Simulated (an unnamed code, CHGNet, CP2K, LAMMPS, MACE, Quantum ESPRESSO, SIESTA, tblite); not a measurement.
**Na+ PF6- in dimethyl sulfoxide and ethylene carbonate at 300 K (96 atoms): other programs against plane waves**

One geometry of Na+ PF6- in dimethyl sulfoxide and ethylene carbonate at 300 K (96 atoms) is solved by several programs and methods. How far do their forces lie from a plane-wave PBE run?

Results are calculated, not measured.

## Step 1: The cell

The cell holds 96 atoms (19 C, 5 S, 14 O, 42 H, 2 P, 12 F and 2 Na), with edges of 10.52, 10.52 and 10.52 Å. Recipe: 5 dimethyl sulfoxide, 3 ethylene carbonate, 2 Na+, 2 PF6- placed at random, at 1.41 g/cm³; overlaps pushed apart, then 10 ps at 550 K with stiff harmonic cages for PF6 and BF4 with UFF radii; Joung-Cheatham ions (J. Phys. Chem. B 112, 9020 (2008)); MMFF94 bonds, angles, torsions, charges and radii (Halgren, J. Comput. Chem. 17, 490 (1996)) in harmonic and 12-6 forms; charges of ions scaled by 0.8. Snapshot after 30 ps at 300 K and fixed volume. The density is 1.41 g/cm³.

## Step 2: The reference input

Quantum ESPRESSO 7.5: Kohn-Sham DFT, PBE, SSSP efficiency 1.3.0 pseudopotentials, plane waves. Its input, pw.in:

```
&control
  calculation = 'scf'
  pseudo_dir = './pseudo'
  outdir = './tmp'
  disk_io = 'none'
  tprnfor = .true.
  tstress = .true.
/
&system
  ibrav = 0
  nat = 96
  ntyp = 7
  ecutwfc = 60
  ecutrho = 480
  nosym = .true.
  occupations = 'smearing'
  smearing = 'fd'
  degauss = 0.003675
/
&electrons
  conv_thr = 4.8e-07
  electron_maxstep = 100
  mixing_beta = 0.4
  mixing_mode = 'plain'
  diagonalization = 'david'
/
ATOMIC_SPECIES
C 12.011 C.upf
S 32.060 S.upf
O 15.999 O.upf
H 1.008 H.upf
P 30.974 P.upf
F 18.998 F.upf
Na 22.990 Na.upf
CELL_PARAMETERS angstrom
10.52015 0.00000 0.00000
0.00000 10.52015 0.00000
0.00000 0.00000 10.52015
ATOMIC_POSITIONS crystal
C 0.69628 0.12049 0.44043
S 0.69819 0.10108 0.27442
C 0.72016 0.92598 0.29003
O 0.56883 0.12656 0.21494
[... 90 atom lines left out ...]
Na 0.38092 0.56940 0.87552
Na 0.70960 0.73817 0.82466
K_POINTS gamma
```

```console
$ OMP_NUM_THREADS=1 mpirun -np 4 pw.x -in pw.in > output.txt
```

Wall time 97 s (4 MPI ranks of Arm Neoverse V2, shared host); peak memory 3.1 GiB.

It converged with an r.m.s. force component of 1.0 eV/Å and a pressure of 3.6 GPa.

Its highest filled and lowest empty levels lie 4.07 eV apart on its k-points.

## Step 3: The other programs

- CHGNet: machine-learned potential, published weights.
- CP2K 2026.2: Gaussian basis with GTH pseudopotentials and a plane-wave density; labels give functional, basis (MOLOPT sets; SR short-range, UZH the newer set with its own potentials), grid cutoff/relative cutoff and solver (OT: orbital transformation; TRS4, TC2, SIGN: linear-scaling purification with its sparsity filter), or its built-in tight binding.
- MACE: machine-learned potential, published weights.
- SIESTA 5.4.2: numerical atomic orbitals, whose automatically made sets are far from complete, with PseudoDojo norm-conserving potentials that we converted to its format (checked against plane waves on the same files for H, C, O, Si, Ge and Ca alone); labels give functional, basis size, energy shift and mesh cutoff.
- tblite 0.8.0: extended tight binding, driven from Python.

All use the same cell and atoms, and the electronic-structure runs the same k-mesh.

## Step 4: Side by side

Differences are against the reference: forces as r.m.s. over components, share as that over the reference's r.m.s. force, slope as the fitted ratio of a run's forces to the reference's.

```tsv
run	Δ force, r.m.s. (meV/Å)	share (%)	slope	Δ pressure (GPa)	Δ gap (eV)	cores	CPU time	memory (GiB)
reference	-	-	-	-	-	4	6.5 min	3.1
CHGNet r2SCAN potential	362	35.1	0.767	-2.75	-	1	-	-
CP2K PBE, DZVP-MOLOPT-SR, 1200/50 Ry, OT DIIS	107	10.4	1.042	0.397	-0.0499	1	-	-
CP2K PBE, DZVP-MOLOPT-SR, 1200/50 Ry, TRS4 filter 1e-03, SCF 1e-04 (coarse)	916	88.8	0.960	1.44	-	1	-	-
CP2K PBE, DZVP-MOLOPT-SR, 1200/50 Ry, TRS4 filter 1e-05, SCF 1e-06	112	10.9	1.039	0.494	-	1	-	-
CP2K PBE, DZVP-MOLOPT-SR, 1200/50 Ry, TRS4 filter 1e-07, SCF 1e-07	100	9.73	1.042	0.426	-	1	-	-
MACE MP-0b2 small potential	216	21.0	0.940	-0.657	-	1	-	-
MACE MPA-0 medium potential	193	18.7	0.919	-0.412	-	1	-	-
SIESTA PBE, DZ, shift 0.01 Ry, mesh 500 Ry (coarse)	1718	167	1.463	9.07	-0.671	2	-	-
SIESTA PBE, DZP, shift 0.01 Ry, mesh 500 Ry	385	37.3	1.091	0.988	0.0361	2	-	-
SIESTA PBE, DZP, shift 0.04 Ry, mesh 500 Ry (coarse)	484	46.9	0.935	-8.28	-0.0219	2	-	-
tblite GFN1-xTB	310	30.1	0.921	-2.96	-	1	-	-
```

Rows marked coarse were listed beforehand as settings not expected to be converged; some can still land near the reference.

CPU time is summed over cores on shared hosts, so it is rough.

## Step 5: Findings

Forces lie from 9.7 % (CP2K PBE, DZVP-MOLOPT-SR, 1200/50 Ry, TRS4 filter 1e-07, SCF 1e-07) to 167 % (SIESTA PBE, DZ, shift 0.01 Ry, mesh 500 Ry, coarse) of the reference's r.m.s. force of 1.0 eV/Å away from it. The PBE runs in local orbitals, coarse settings apart, differ by 9.7 % (CP2K PBE, DZVP-MOLOPT-SR, 1200/50 Ry, TRS4 filter 1e-07, SCF 1e-07) to 37 % (SIESTA PBE, DZP, shift 0.01 Ry, mesh 500 Ry); basis, grid and potentials can all enter. Tight binding differs by 30 % (tblite GFN1-xTB); it is another model, with fitted parameters of its own, and the xTB methods hold dispersion. Machine-learned potentials differ by 19 % (MACE MPA-0 medium potential) to 35 % (CHGNet r2SCAN potential); they were trained on other programs' data, some at another functional.

Runs with settings chosen to be coarse differ by 47 % (SIESTA PBE, DZP, shift 0.04 Ry, mesh 500 Ry) to 167 % (SIESTA PBE, DZ, shift 0.01 Ry, mesh 500 Ry), their programs' other errors included. Pressures at PBE, coarse settings apart, lie +0.40 to +0.99 GPa from the reference's. Gaps at PBE, coarse settings apart, lie -0.05 to +0.04 eV from the reference's.

Caveats: Periodic xTB results under one method name differ between programs and library versions. With short bonds to hydrogen, sets of potentials differ among themselves by several per cent in forces even at converged cutoffs, so the reference isn't exact here either. The reference's pressure holds the uncorrected Pulay stress of its 60 Ry basis, so small pressure differences may be the reference's own error. Machine-learned potentials mimic data converged in k, so the reference's own k-point error enters their differences. The network of contacts between molecules at the start is that of the classical potential that made the cell, and needn't be the one that DFT or experiment would give. The reference's PBE has no dispersion term, which matters for the binding between molecules or layers. The density was typed from a rule of thumb and may lie off the real one at this temperature. The electronic-structure runs sample only Γ, in a cell whose shortest periodic width is 11 Å. Where levels are smeared, the DFT runs use Fermi–Dirac occupations at 580 K (0.05 eV), and energies are free energies. The reference's cutoffs and mesh weren't converged further here.

[Logs are printed without paths, hosts, clocks, repeated set-up lines and the standing remarks that a program may print on its own settings, such as how far it seeks lower states.]

[Hosts, paths, dates, database ids (printed as entryN), source tags and the programs' standing remarks are cut or masked in the printed files.]

[Cells were taken only where this reference lay near another plane-wave run.]

[The MMFF94 radii named for the starting cell were scaled by 0.96; in molecules described by MMFF94, hydrogen bound to N, O or S took a small fixed 12-6 site in their place.]
